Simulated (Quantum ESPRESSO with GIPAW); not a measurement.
# HCl: NMR parameters from first principles

Aim: the magnetic shielding of every site in HCl.

Calculated with Quantum ESPRESSO with GIPAW 8.0dev (patched build); DFT, PBEsol, plane-wave PAW (pslibrary 1.0.0 recipes), scalar-relativistic, GIPAW; a patched development version of the program.

## 1. Set-up

Symmetry: Imm2, No. 44, orthorhombic system. Conventional cell: a = 4.251 Å, b = 5.748 Å, c = 4.344 Å, α = 90.00°, β = 90.00°, γ = 90.00°. Cl has 1 H at 1.29 Å nearest. Nearest to H lie 1 Cl at 1.29 Å. Farther neighbours and most contacts between anions are not listed.

The cell is a computed entry of the Materials Project; it need not be the form that is stable at ambient conditions.

This structure had its atoms relaxed beforehand (DFT, PBEsol, plane-wave PAW (pslibrary 1.0.0 recipes), Quantum ESPRESSO with GIPAW), starting from the database entry, since shieldings follow bond lengths closely.

## 2. Self-consistent run

First the ground state. The response equations take the occupied wavefunctions as exact, so conv_thr is set much tighter than for an energy. No empty states are asked for: the response is solved without them. The mesh has a spacing of 0.42 Å⁻¹ at most. The PAW files were made with ld1.x from the pslibrary 1.0.0 recipes, with GIPAW reconstruction switched on.

Contents of scf.in:

```
&control
  calculation = 'scf'
  prefix = 'x'
  outdir = './tmp/'
  pseudo_dir = './'
/
&system
  ibrav = 0
  nat = 2
  ntyp = 2
  ecutwfc = 55
  ecutrho = 330
  nbnd = 4
/
&electrons
  conv_thr = 1.0d-10
  mixing_beta = 0.7
  electron_maxstep = 100
/
ATOMIC_SPECIES
  Cl 35.450 Cl.pbesol-n-kjpaw_psl.1.0.0-gipaw.UPF
  H 1.008 H.pbesol-kjpaw_psl.1.0.0-gipaw.UPF
CELL_PARAMETERS angstrom
  -2.12536900 2.87418100 2.17190400
  2.12536900 -2.87418100 2.17190400
  2.12536900 2.87418100 -2.17190400
ATOMIC_POSITIONS crystal
  Cl 0.98287641 0.98287641 0.00000000
  H 0.68512359 0.68512359 -0.00000000
K_POINTS automatic
  5 5 5 0 0 0
```

Started as:

```console
$ mpirun -np 4 pw.x -nk 4 -in scf.in > scf.out
```

What it wrote:

```text
using ibrav=0 with symmetry is DISCOURAGED, use correct ibrav instead

     bravais-lattice index     =            0
     lattice parameter (alat)  =       7.9042  a.u.
     unit-cell volume          =     358.1341 (a.u.)^3
     number of atoms/cell      =            2
     number of atomic types    =            2
     number of electrons       =         8.00
     number of Kohn-Sham states=            4
     kinetic-energy cutoff     =      55.0000  Ry
     charge density cutoff     =     330.0000  Ry
     scf convergence threshold =      1.0E-10
     mixing beta               =       0.7000
     number of iterations used =            8  plain     mixing
     Exchange-correlation= SLA-PW-PSX-PSC
                           (   1   4  10   8   0   0   0)
[...]
Cl                7.00    35.45000     Cl( 1.00)
     H                 1.00     1.00800     H ( 1.00)

      4 Sym. Ops. (no inversion) found
[...]
number of k points=    27
[...]
Dense  grid:    36231 G-vectors     FFT dimensions: (  45,  45,  45)

     Smooth grid:    19697 G-vectors     FFT dimensions: (  40,  40,  40)

     Check: negative core charge=   -0.000001

     Initial potential from superposition of free atoms

     starting charge       8.0000, renormalised to       8.0000
     Starting wfcs are    5 randomized atomic wfcs

     Self-consistent Calculation

     iteration #  1     ecut=    55.00 Ry     beta= 0.70
     Davidson diagonalization with overlap
     ethr =  1.00E-02,  avg # of iterations =  2.0

     Threshold (ethr) on eigenvalues was too large:
     Diagonalizing with lowered threshold

     Davidson diagonalization with overlap
     ethr =  5.06E-04,  avg # of iterations =  2.1

     total energy              =     -79.12508539 Ry
     estimated scf accuracy    <       0.04086557 Ry

     iteration #  2     ecut=    55.00 Ry     beta= 0.70
     Davidson diagonalization with overlap
     ethr =  5.11E-04,  avg # of iterations =  2.0

     total energy              =     -79.13155113 Ry
     estimated scf accuracy    <       0.00494987 Ry

     iteration #  3     ecut=    55.00 Ry     beta= 0.70
[...]
total energy              =     -79.13229002 Ry
     estimated scf accuracy    <       0.00023781 Ry

[...]
total energy              =     -79.13231509 Ry
[...]
iteration #  9     ecut=    55.00 Ry     beta= 0.70
     Davidson diagonalization with overlap
     ethr =  1.76E-10,  avg # of iterations =  2.0

     total energy              =     -79.13231510 Ry
     estimated scf accuracy    <          9.0E-10 Ry

     iteration # 10     ecut=    55.00 Ry     beta= 0.70
     Davidson diagonalization with overlap
     ethr =  1.12E-11,  avg # of iterations =  2.0

     End of self-consistent calculation
     [one-electron energies left out]

!    total energy              =     -79.13231510 Ry
     total all-electron energy =      -922.838790 Ry
     estimated scf accuracy    <          4.6E-11 Ry

     The total energy is the sum of the following terms:
     one-electron contribution =     -12.48573700 Ry
     hartree contribution      =       8.63522850 Ry
     xc contribution           =     -11.32031306 Ry
     ewald contribution        =     -19.81879993 Ry
     one-center paw contrib.   =     -44.14269360 Ry

     convergence has been achieved in  10 iterations
[...]
JOB DONE.
```

Run time: 3.9 s. Hardware: 4 MPI ranks of Arm Neoverse V2, shared host; peak memory 0.4 GiB; 15 s of CPU time.

It converged in 10 cycles to an estimated accuracy of 5e-11 Ry, on 27 irreducible k-points.

## 3. Magnetic response

A uniform field breaks periodicity, so gipaw.x applies it as a wave of small q and takes the limit. It solves for the first-order states, builds the induced current and gets the field at each nucleus by Biot–Savart; the PAW spheres add what the smooth waves miss near the nuclei. pawproj makes the reconstruction use the PAW data sets' own projectors.

Contents of nmr.in:

```
&inputgipaw
  job = 'nmr'
  prefix = 'x'
  tmp_dir = './tmp/'
  restart_mode = 'from_scratch'
  verbosity = 'low'
  q_gipaw = 0.01
  spline_ps = .true.
  conv_threshold = 1.0d-11
  use_nmr_macroscopic_shape = .false.
  pawproj(1) = .true.
  pawproj(2) = .true.
/
```

Started as:

```console
$ mpirun -np 4 gipaw.x -in nmr.in > nmr.out
```

What it wrote:

```text
[banner, memory and clock lines left out]
[a note of our patched build left out]

     Parallelizing q-star over 1 images

     IMPORTANT: XC functional enforced from input :
     Exchange-correlation= PBESOL
                           (   1   4  10   8   0   0   0)
     Any further DFT definition will be discarded
     Please, verify this is what you really want

     Check: negative core charge=   -0.000001
[...]
projs nearly linearly dependent: l=0  n1,n2= 1, 2  s=  0.99970544
[...]
alpha_pv=     27.3626 eV

     spline_ps is .false., expect some extrapolation errors

     q-space interpolation up to    66.00 Rydberg

     GIPAW job: nmr
     NMR macroscopic correction: no
[...]
Computing the magnetic susceptibility     isolve=0    ethr=  0.1000E-10
     Starting from scratch
     k-point #    1 of    27      pool #  1    cpu time:       0.4
[...]
End of magnetic susceptibility calculation

     f-sum rule (1st term):
            -8.6012         -0.0000          0.0000
             0.0000         -8.6017          0.0000
             0.0000          0.0000         -8.6460

     f-sum rule (2nd term):
            -0.1561          0.0000          0.0000
            -0.0000         -0.1556          0.0000
             0.0000          0.0000         -0.1112

     f-sum rule (should be    -8.7571):
            -8.7573         -0.0000          0.0000
             0.0000         -8.7573          0.0000
             0.0000          0.0000         -8.7572

[... susceptibilities left out ...]
     Contributions to the NMR chemical shifts: -------------------------------

     Macroscopic shape contribution in ppm:                    0.00
             0.0000          0.0000          0.0000
             0.0000          0.0000          0.0000
             0.0000          0.0000          0.0000

     Core contribution in ppm:

     Atom  1  Cl  pos: (  0.000000  0.000000  1.020726)  core sigma:        1049.87
     Atom  2  H   pos: ( -0.000000  0.000000  0.711507)  core sigma:           0.00

     Bare contribution in ppm:

     Atom  1  Cl  pos: (  0.000000  0.000000  1.020726)  bare sigma:          79.51
[...]
Atom  2  H   pos: ( -0.000000  0.000000  0.711507)  bare sigma:          23.83
[...]
Diamagnetic contribution in ppm:

     Atom  1  Cl  pos: (  0.000000  0.000000  1.020726)  dia sigma:          -7.99
[...]
Atom  2  H   pos: ( -0.000000  0.000000  0.711507)  dia sigma:           0.90
[...]
Paramagnetic contribution in ppm:

     Atom  1  Cl  pos: (  0.000000  0.000000  1.020726)  para sigma:        -394.94
[...]
Atom  2  H   pos: ( -0.000000  0.000000  0.711507)  para sigma:           0.00
[...]
Paramagnetic US occ-occ contribution in ppm:

     Atom  1  Cl  pos: (  0.000000  0.000000  1.020726)  para_oo sigma:          -0.24
[...]
Atom  2  H   pos: ( -0.000000  0.000000  0.711507)  para_oo sigma:           0.00
[...]
Paramagnetic US L_R Q_R contribution in ppm:

     Atom  1  Cl  pos: (  0.000000  0.000000  1.020726)  para_lq sigma:         161.98
[...]
Atom  2  H   pos: ( -0.000000  0.000000  0.711507)  para_lq sigma:           0.00
[...]
Total NMR chemical shifts in ppm: ---------------------------------------
     (adopting the Simpson convention for anisotropy and asymmetry)-----------

     Atom  1  Cl  pos: (  0.000000  0.000000  1.020726)  Total sigma:         888.20
           784.6965          0.0000          0.0000
            -0.0000        790.5220          0.0000
             0.0000         -0.0000       1089.3713

     Cl      1    anisotropy:    301.76    eta:    0.0290
[...]
Atom  2  H   pos: ( -0.000000  0.000000  0.711507)  Total sigma:          24.73
            18.8455         -0.0000         -0.0000
             0.0000         19.4212          0.0000
             0.0000          0.0000         35.9366

     H       2    anisotropy:     16.80    eta:    0.0514
[...]
```

It took 22 s on 4 MPI ranks; peak memory 0.29 GiB; 88 s of CPU time.

The f-sum rule is met to 2.0e-4 of 8.8 (0.002 %). Converged shieldings require that this miss be small, but a small miss does not prove them.

From the symmetric part of each tensor, with principal values σ11 ≤ σ22 ≤ σ33: σ_iso is their mean, the span is σ33 − σ11 and the skew 3(σ_iso − σ22)/span. (gipaw.x prints an anisotropy in another convention.)

| site | atom no. | atoms in cell | σ_iso (ppm) | span (ppm) | skew |
| --- | --- | --- | --- | --- | --- |
| Cl | 1 | 1 | 888.2 | 304.7 | 0.96 |
| H | 2 | 1 | 24.73 | 17.09 | 0.93 |

The macroscopic shape term is switched off. For a spherical sample the valence susceptibility of this run would add about 6 ppm to every site, a rough estimate, since the susceptibility converges slowly and lacks part of the PAW terms. Differences within the crystal don't depend on it, but shieldings of different compounds can't be compared to better than a few ppm without it.

In this run the largest span is that of Cl (site symmetry mm2), with principal values 784.7, 790.5 and 1089.4 ppm. On Cl the most shielded direction lies along its short bond to H: a field along the bond can't mix the bonding orbital with those across it, so the paramagnetic term is smallest there. On H the most shielded direction lies along its short bond to Cl.

35Cl also has a quadrupolar coupling here. It is not given: on PAW files the efg job of this gipaw.x leaves out the augmentation charge of neighbouring atoms and can miss by tens of per cent.

## 4. NMR parameters by site

A shielding is counted from the bare nucleus and a shift from a reference compound, with the opposite sign. A fitted line does better than one reference, as its slope takes up part of the functional's error. For ¹H and ⁷Li, with little paramagnetic shielding, slope and scatter come mostly from geometry, vibration and the shape term.

Shifts follow from reference lines fitted to measured solids with this functional and these files. 1H: δ = (29.71 − σ) / 1.204, zero at TMS, fitted to 11 measured values, from Ca(BH4)2, Ca(OH)2, CsH2PO4, LiBH4, LiH, MgH2, NaH, NaOH and NH4H2PO4, with a scatter of 0.61 ppm r.m.s., with σ taken with the shape term of a sphere (6.5 ppm here); 35Cl: δ = (909.6 − σ) / 1.084, zero at aqueous Cl-, fitted to 5 measured values, from AlCl3, CuCl, KCl, LiCl and NaCl, with a scatter of 4.3 ppm r.m.s., with σ taken with the shape term of a sphere (6.5 ppm here). Kinds of site that fitted badly were split off after the misses were seen, so the scatter is that of the points kept.

Covalently bonded atoms count as neighbours within 1.18 times the sum of their radii. Otherwise a cation's neighbours lie within 1.2 times its shortest bond (1.3 for large cations, each anion's radius taken off where they differ), and an anion's are the cations that count it.

| site | atom no. | atoms in cell | surroundings | bonds (Å) | δ_iso (ppm) |
| --- | --- | --- | --- | --- | --- |
| Cl | 1 | 1 | bound to H | 1.293 | 13.8 |
| H | 2 | 1 | bound to Cl | 1.293 | -1.25 |

Simulated spectrum, 1H MAS at 100 kHz, 23.5 T (1000.6 MHz), lines broadened by 0.5 ppm; rigid lattice, with dipolar and J couplings left out: a single narrow line at -1.25 ppm.

## 5. Other settings and structures

Each row names what was changed: another mesh tests the sampling of the zone; another file of one element tests how much hangs on the way the file is built; another cutoff tests the basis; another functional shows how far the paramagnetic term hangs on the exchange-correlation form.

Changes of σ_iso (ppm) against the run above (PBEsol, cutoffs 55 and 330 Ry, mesh 5×5×5, 1.7 min). Times are CPU times of pw.x and gipaw.x together, on 4 MPI ranks of Arm Neoverse V2, shared host; on a shared host they are rough.

| run | CPU time | f-sum miss | Cl | H |
| --- | --- | --- | --- | --- |
| mesh 7×7×7 | 3.8 min | 1.0e-4 | +0.2 | -0.00 |
| file Cl.pbesol-nl-kjpaw | 94 s | 0.0027 | +1.4 | -0.20 |
| cutoffs 45 and 270 Ry (coarse on purpose) | 86 s | 2.0e-4 | +0.1 | -0.06 |
| cutoffs 35 and 230 Ry (coarse on purpose) | 62 s | 1.0e-3 | -0.1 | -0.21 |
| LDA | 1.7 min | 4.0e-4 | -6.7 | -0.41 |

The largest move is -6.7 ppm, on Cl, from LDA.

## 6. What came out

| Item | Value |
| --- | --- |
| 1H shift | -1.25 ppm |
| 35Cl shift | 13.8 ppm |

1H has one site (bound to Cl), with isotropic shift -1.25 ppm. 35Cl has one site (bound to H), with isotropic shift 13.8 ppm. Going to mesh 7×7×7 changes no isotropic shielding by more than 0.21 ppm, so the main run is converged in that respect. A higher cutoff was not carried through on these files. The cheaper run with cutoffs 35 and 230 Ry takes about 60 % of the time and is off by 0.21 ppm on H. The largest change with the functional is 6.7 ppm in absolute shielding; part of that drops out once each functional has its own reference line. Hydrogen's values are less sure: spans of ¹H carry errors of some ppm on PAW files, the bulk susceptibility matters on its narrow scale, and it is treated as a fixed classical nucleus at 0 K. This build of gipaw.x prints that it is not audited and that its numbers are no references by themselves. It also reports spline_ps as false although the input sets it; why was not traced.

[Banner, clock, file and message-heading lines were taken out of the pw.x and gipaw.x logs.]

[Logs are printed without paths, hosts, clocks, repeated set-up lines and the standing remarks that a program may print on its own settings, such as how far it seeks lower states.]

[Hosts, paths, dates, database ids (printed as entryN), source tags and the programs' standing remarks are cut or masked in the printed files.]

[Where no reference line passes its bar on scatter, no shift is given, so a measured shift of this compound may stand uncompared.]
